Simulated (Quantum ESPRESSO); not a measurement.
**SmSb: which magnetic order is lowest**

Wanted: the moments of SmSb and the energy of each order that was tried.

Program: Quantum ESPRESSO 7.5. Level of theory: PBE; plane waves with SSSP 1.3 efficiency PBE potentials, no spin-orbit coupling. Results are calculated unless marked as measured.

Report form: the programs' logs are mostly left out.

## (1) Set-up

The structure is cubic, space group Fm-3m (No. 225). Conventional cell: a = 6.268 Å, b = 6.268 Å, c = 6.268 Å, α = 90.00°, β = 90.00°, γ = 90.00°. Sm has 6 Sb at 3.13 Å nearest. Nearest to Sb lie 6 Sm at 3.13 Å. Farther neighbours are not listed.

The cell comes from the Crystallography Open Database.

## (2) Run 1, typed as ferro +

The signs are those of the starting moments on the seeded atoms, the atoms that are given a moment.

The input, pw.in:

```
&CONTROL
  calculation = 'scf'
  prefix = 'pwscf'
  outdir = './tmp'
  pseudo_dir = './pseudo'
  disk_io = 'nowf'
/
&SYSTEM
  ibrav = 0
  celldm(1) = 8
  nat = 2
  ntyp = 2
  ecutwfc = 50
  ecutrho = 400
  nbnd = 25
  occupations = 'smearing'
  smearing = 'fd'
  degauss = 0.00999582
  nspin = 2
  starting_magnetization(1) = 0.3125
  starting_magnetization(2) = 0
/
&ELECTRONS
  conv_thr = 4d-09
  electron_maxstep = 150
  mixing_beta = 0.3
/
ATOMIC_SPECIES
Sm    150.3600 Sm.paw.z_16.atompaw.wentzcovitch.v1.2.upf
Sb    121.7600 sb_pbe_v1.4.uspp.F.UPF
CELL_PARAMETERS alat
   0.0000000000000    0.7403002093221    0.7403002093221
   0.7403002093221    0.0000000000000    0.7403002093221
   0.7403002093221    0.7403002093221    0.0000000000000
ATOMIC_POSITIONS crystal
Sm      0.5000000000    0.5000000000    0.5000000000
Sb      0.0000000000    0.0000000000    0.0000000000
K_POINTS automatic
8 8 8 0 0 0
```

On the command line:

```bash
> OMP_NUM_THREADS=1 mpirun -n 2 pw.x -nk 2 -in pw.in > pw.out
```

Run time: 2.1 min. Hardware: 2 MPI ranks of Arm Neoverse V2, shared host; peak memory 0.71 GiB.

Spin moment in the atom's sphere by atom:

| atom | spin moment in the atom's sphere (μB) |
| --- | --- |
| Sm1 | 5.41 |
| Sb2 | -0.10 |

Numbers from this step:

```yaml
smearing_term_ts: 0.4680 eV
magnetization: 5.368 μB
absolute_magnetization: 5.618 μB
final_state: ferromagnetic
```

Spin density in the ac plane of the conventional cell at fractional y = 0.000, with atoms of Sm and Sb within 0.2 Å of it.

Ten even steps from '0' (0.0 e/Å³) to '9' (6.5 e/Å³), each cell a mean:
```
00000004861000000
00000001210000000
00000000000000000
00000000000000000
00000000000000000
00000000000000000
21000000000000001
73000000000000016
94000000000000028
52000000000000014
00000000000000000
00000000000000000
00000000000000000
00000000000000000
00000000000000000
00000002431000000
00000005972000000
```
Columns run along a (6.3 Å), rows up along c (6.3 Å), edges of the conventional cell, whose origin can differ from the input's. Atoms in or near the plane, at fractional coordinates: Sm at (0.50, 0.00), Sm at (0.00, 0.50), Sb at (0.00, 0.00), Sb at (0.50, 0.50).

Valence density in the ac plane of the conventional cell at fractional y = 0.000, with atoms of Sm and Sb within 0.2 Å of it. It is the smooth field of the valence electrons, not physical close to the nuclei.

Ten even steps from '_' (0 e/Å³) to '@' (15 e/Å³), each cell a mean:
```
##--________..--++==..________..**
::____________..::..____________..
__________________________________
__________________________________
__________________________________
__________________________________
::..____________....____________..
++--__________--##++..________..==
++--..________==@@##..________::++
--::__________::==--__________..--
..______________________________..
__________________________________
__________________________________
__________________________________
________________..________________
==..__________::----..__________--
@@==________..--++++::________::##
```
Columns run along a (6.3 Å), rows up along c (6.3 Å), edges of the conventional cell, whose origin can differ from the input's. Atoms in or near the plane, at fractional coordinates: Sm at (0.50, 0.00), Sm at (0.00, 0.50), Sb at (0.00, 0.00), Sb at (0.50, 0.50).

## (3) Run 2 (antiferro q=(0,1/2,1/2) +−)

The cell is doubled to 4 atoms to hold this order. The wavevector q is in fractions of the reciprocal vectors of the crystal's primitive cell, as the cells of these inputs are built from it; moments change sign between cells as cos(2π q·R).

The input, pw.in:

```
&CONTROL
  calculation = 'scf'
  prefix = 'pwscf'
  outdir = './tmp'
  pseudo_dir = './pseudo'
  disk_io = 'nowf'
/
&SYSTEM
  ibrav = 0
  celldm(1) = 8
  nat = 4
  ntyp = 3
  ecutwfc = 50
  ecutrho = 400
  nbnd = 41
  occupations = 'smearing'
  smearing = 'fd'
  degauss = 0.00999582
  nspin = 2
  starting_magnetization(1) = 0.3125
  starting_magnetization(2) = -0.3125
  starting_magnetization(3) = 0
/
&ELECTRONS
  conv_thr = 8d-09
  electron_maxstep = 150
  mixing_beta = 0.3
/
ATOMIC_SPECIES
Sm1   150.3600 Sm.paw.z_16.atompaw.wentzcovitch.v1.2.upf
Sm2   150.3600 Sm.paw.z_16.atompaw.wentzcovitch.v1.2.upf
Sb    121.7600 sb_pbe_v1.4.uspp.F.UPF
CELL_PARAMETERS alat
   0.0000000000000    0.7403002093221    0.7403002093221
   1.4806004186443    0.0000000000000    1.4806004186443
   1.4806004186443    0.7403002093221    0.7403002093221
ATOMIC_POSITIONS crystal
Sm1     0.5000000000    0.0000000000    0.5000000000
Sm2     0.5000000000    0.5000000000    0.5000000000
Sb      0.0000000000    0.0000000000    0.0000000000
Sb      0.0000000000    0.5000000000    0.0000000000
K_POINTS automatic
8 4 8 0 0 0
```

The job ended after 14 min (2 MPI ranks; peak memory 1.5 GiB; 29 min of CPU time).

Spin moment in the atom's sphere by atom:

| atom | spin moment in the atom's sphere (μB) |
| --- | --- |
| Sm1 | 5.45 |
| Sm2 | -5.45 |
| Sb3 | 0.03 |
| Sb4 | -0.03 |

This step gave:

```yaml
smearing_term_ts: 0.9284 eV
magnetization: 0 μB
absolute_magnetization: 11.28 μB
final_state: antiferromagnetic
```

Spin density in the ac plane of the conventional cell at fractional y = 0.000, with atoms of Sm and Sb within 0.2 Å of it.

Values in e/Å³, 9 rows by 16 columns, each cell a mean:
```
 0.0  0.0  0.0  0.0  0.0  0.1  0.7  2.8  3.5  1.5  0.2  0.0  0.0  0.0  0.0  0.0
 0.0  0.0  0.0  0.0  0.0  0.0  0.0  0.1  0.1  0.1  0.0  0.0  0.0  0.0  0.0  0.0
 0.0  0.0  0.0  0.0  0.0  0.0  0.0  0.0  0.0  0.0  0.0  0.0  0.0  0.0  0.0  0.0
-2.0 -0.9 -0.1  0.0  0.0  0.0  0.0  0.0  0.0  0.0  0.0  0.0  0.0  0.0 -0.4 -1.6
-5.9 -2.6 -0.3  0.0  0.0  0.0  0.0  0.0  0.0  0.0  0.0  0.0  0.0 -0.1 -1.3 -4.7
-1.0 -0.4 -0.1  0.0  0.0  0.0  0.0  0.0  0.0  0.0  0.0  0.0  0.0  0.0 -0.2 -0.8
 0.0  0.0  0.0  0.0  0.0  0.0  0.0  0.0  0.0  0.0  0.0  0.0  0.0  0.0  0.0  0.0
 0.0  0.0  0.0  0.0  0.0  0.0  0.1  0.3  0.4  0.1  0.0  0.0  0.0  0.0  0.0  0.0
 0.0  0.0  0.0  0.0  0.0  0.1  1.1  3.9  4.9  2.2  0.3  0.0  0.0  0.0  0.0  0.0
```
Columns run along a (6.3 Å), rows up along c (6.3 Å), edges of the conventional cell, whose origin can differ from the input's. Atoms in or near the plane, at fractional coordinates: Sm at (0.50, 0.00), Sm at (0.00, 0.50), Sb at (0.00, 0.00), Sb at (0.50, 0.50).

Valence density in the ac plane of the conventional cell at fractional y = 0.000, with atoms of Sm and Sb within 0.2 Å of it. It is the smooth field of the valence electrons, not physical close to the nuclei.

Ten even steps from '_' (0 e/Å³) to '@' (14 e/Å³), each cell a mean:
```
##--________..--++==..________..**
..____________..::..____________..
__________________________________
__________________________________
__________________________________
__________________________________
--::__________..==::__________..--
**--..________==@@##..________::++
++--__________--##++..________::==
::..____________....____________..
__________________________________
__________________________________
__________________________________
__________________________________
--..__________::--::..__________--
@@==________..--**++::________::##
```
Columns run along a (6.3 Å), rows up along c (6.3 Å), edges of the conventional cell, whose origin can differ from the input's. Atoms in or near the plane, at fractional coordinates: Sm at (0.50, 0.00), Sm at (0.00, 0.50), Sb at (0.00, 0.00), Sb at (0.50, 0.50).

## (4) Start 3: antiferro q=(0,0,1/2) +−

The cell is doubled to 4 atoms to hold this order.

Edit pw.in of step 3 so:

```diff
@@ -34,10 +34,10 @@
    0.0000000000000    0.7403002093221    0.7403002093221
-   1.4806004186443    0.0000000000000    1.4806004186443
-   1.4806004186443    0.7403002093221    0.7403002093221
+   0.7403002093221    0.0000000000000    0.7403002093221
+   1.4806004186443    1.4806004186443    0.0000000000000
 ATOMIC_POSITIONS crystal
-Sm1     0.5000000000    0.0000000000    0.5000000000
-Sm2     0.5000000000    0.5000000000    0.5000000000
+Sm1     0.5000000000    0.5000000000    0.2500000000
+Sm2     0.5000000000    0.5000000000    0.7500000000
 Sb      0.0000000000    0.0000000000    0.0000000000
-Sb      0.0000000000    0.5000000000    0.0000000000
+Sb      0.0000000000    0.0000000000    0.5000000000
 K_POINTS automatic
-8 4 8 0 0 0
+8 8 4 0 0 0
```

Run time: 10 min. Hardware: 2 MPI ranks; peak memory 1.4 GiB; 21 min of CPU time.

Spin moment in the atom's sphere by atom:

| atom | spin moment in the atom's sphere (μB) |
| --- | --- |
| Sm1 | 5.48 |
| Sm2 | -5.48 |
| Sb3 | 0.00 |
| Sb4 | 0.00 |

Numbers from this step:

```yaml
smearing_term_ts: 0.8906 eV
magnetization: 0 μB
absolute_magnetization: 11.47 μB
final_state: antiferromagnetic
```

## (5) Start 4: no spin polarisation

The input, pw.in:

```
&CONTROL
  calculation = 'scf'
  prefix = 'pwscf'
  outdir = './tmp'
  pseudo_dir = './pseudo'
  disk_io = 'nowf'
/
&SYSTEM
  ibrav = 0
  celldm(1) = 8
  nat = 2
  ntyp = 2
  ecutwfc = 50
  ecutrho = 400
  nbnd = 23
  occupations = 'smearing'
  smearing = 'fd'
  degauss = 0.00999582
/
&ELECTRONS
  conv_thr = 4d-09
  electron_maxstep = 150
  mixing_beta = 0.3
/
ATOMIC_SPECIES
Sm    150.3600 Sm.paw.z_16.atompaw.wentzcovitch.v1.2.upf
Sb    121.7600 sb_pbe_v1.4.uspp.F.UPF
CELL_PARAMETERS alat
   0.0000000000000    0.7403002093221    0.7403002093221
   0.7403002093221    0.0000000000000    0.7403002093221
   0.7403002093221    0.7403002093221    0.0000000000000
ATOMIC_POSITIONS crystal
Sm      0.5000000000    0.5000000000    0.5000000000
Sb      0.0000000000    0.0000000000    0.0000000000
K_POINTS automatic
8 8 8 0 0 0
```

The job ended after 49 s (2 MPI ranks; peak memory 0.66 GiB; 97 s of CPU time).

This step gave:

* smearing term TS: 1.167 eV
* final state: non-magnetic (no spin polarisation)

## (6) A faulty input

As a test, an input with a fault in it is run.

The input, pw.in:

```
&CONTROL
  calculation = 'scf'
  prefix = 'pwscf'
  outdir = './tmp'
  pseudo_dir = './pseudo'
  disk_io = 'nowf'
/
&SYSTEM
  ibrav = 0
  nat = 2
  ntyp = 2
  ecutwfc = 50
  ecutrho = 400
  nbnd = 25
  occupations = 'fixed'
  nspin = 2
  starting_magnetization(1) = 0.3125
  starting_magnetization(2) = 0
/
&ELECTRONS
  conv_thr = 4d-09
  electron_maxstep = 60
  mixing_beta = 0.3
/
ATOMIC_SPECIES
Sm    150.3600 Sm.paw.z_16.atompaw.wentzcovitch.v1.2.upf
Sb    121.7600 sb_pbe_v1.4.uspp.F.UPF
CELL_PARAMETERS angstrom
   0.0000000000    3.1340000000    3.1340000000
   3.1340000000    0.0000000000    3.1340000000
   3.1340000000    3.1340000000    0.0000000000
ATOMIC_POSITIONS crystal
Sm      0.5000000000    0.5000000000    0.5000000000
Sb      0.0000000000    0.0000000000    0.0000000000
K_POINTS automatic
8 8 8 0 0 0
```

Wall time 0.75 s (2 MPI ranks); peak memory 0.11 GiB.

The input was rejected at the start.

The program's message: “iosys (1): fixed occupations and lsda need tot_magnetization”

The fault put into the input: fixed occupations for a magnet without a total moment.

## (7) Ranking

An order is kept where moments of 0.15 μB or more survive with the typed signs; meshes match where a doubled cell samples the same k points as the first cell.

Orders:

| start | final state | typed order kept | energy over the lowest (meV a seeded atom) | largest site moment (μB) | net moment (μB a cell of the first run) | mesh matched | CPU time (s) |
| --- | --- | --- | --- | --- | --- | --- | --- |
| ferro + | ferromagnetic | yes | 28.45 | 5.409 | 5.368 | yes | 256.2 |
| antiferro q=(0,1/2,1/2) +- | antiferromagnetic | yes | 18.84 | 5.448 | 0 | yes | 1723 |
| antiferro q=(0,0,1/2) +- | antiferromagnetic | yes | 0 | 5.481 | 0 | yes | 1247 |
| no spin polarisation | non-magnetic | - | 4115 | 0 | 0 | yes | 96.88 |

## (8) What came out

```yaml
lowest_state_found: antiferromagnetic (from antiferro q=(0,0,1/2) +-)
largest_site_moment: 5.48 μB
next_state_with_moments: antiferromagnetic, 18.8 meV a seeded atom higher
state_without_moments: 4115 meV a seeded atom higher
```

Forming the moments gains more than four times the spread of the orders, as local moments do. The smearing terms TS of the orders run from 445 to 468 meV a seeded atom, so the differences would change at a smaller width: an order with a larger TS is lowered more by the smearing. This is the lowest of 4 collinear or spinless starts, no proof of the ground state. Open 4f shells have many stationary orbital fillings, so the state need not be the lowest, and spin-only moments miss the orbital part. Without a U the 4f states are treated as itinerant, which they seldom are. Energies are free energies at an electronic temperature of 1580 K, which lowers moments and differences where the moments are itinerant.

[Logs and program files are shortened in this print: banners, set-up blocks, solver, clock and traceback lines can be left out without a mark of their own.]

[Logs are printed without paths, hosts, clocks, repeated set-up lines and the standing remarks that a program may print on its own settings, such as how far it seeks lower states.]

[Hosts, paths, dates, database ids (printed as entryN), source tags and the programs' standing remarks are cut or masked in the printed files.]

[Where a cell is said to come from a database of computed structures, the database is the Materials Project.]
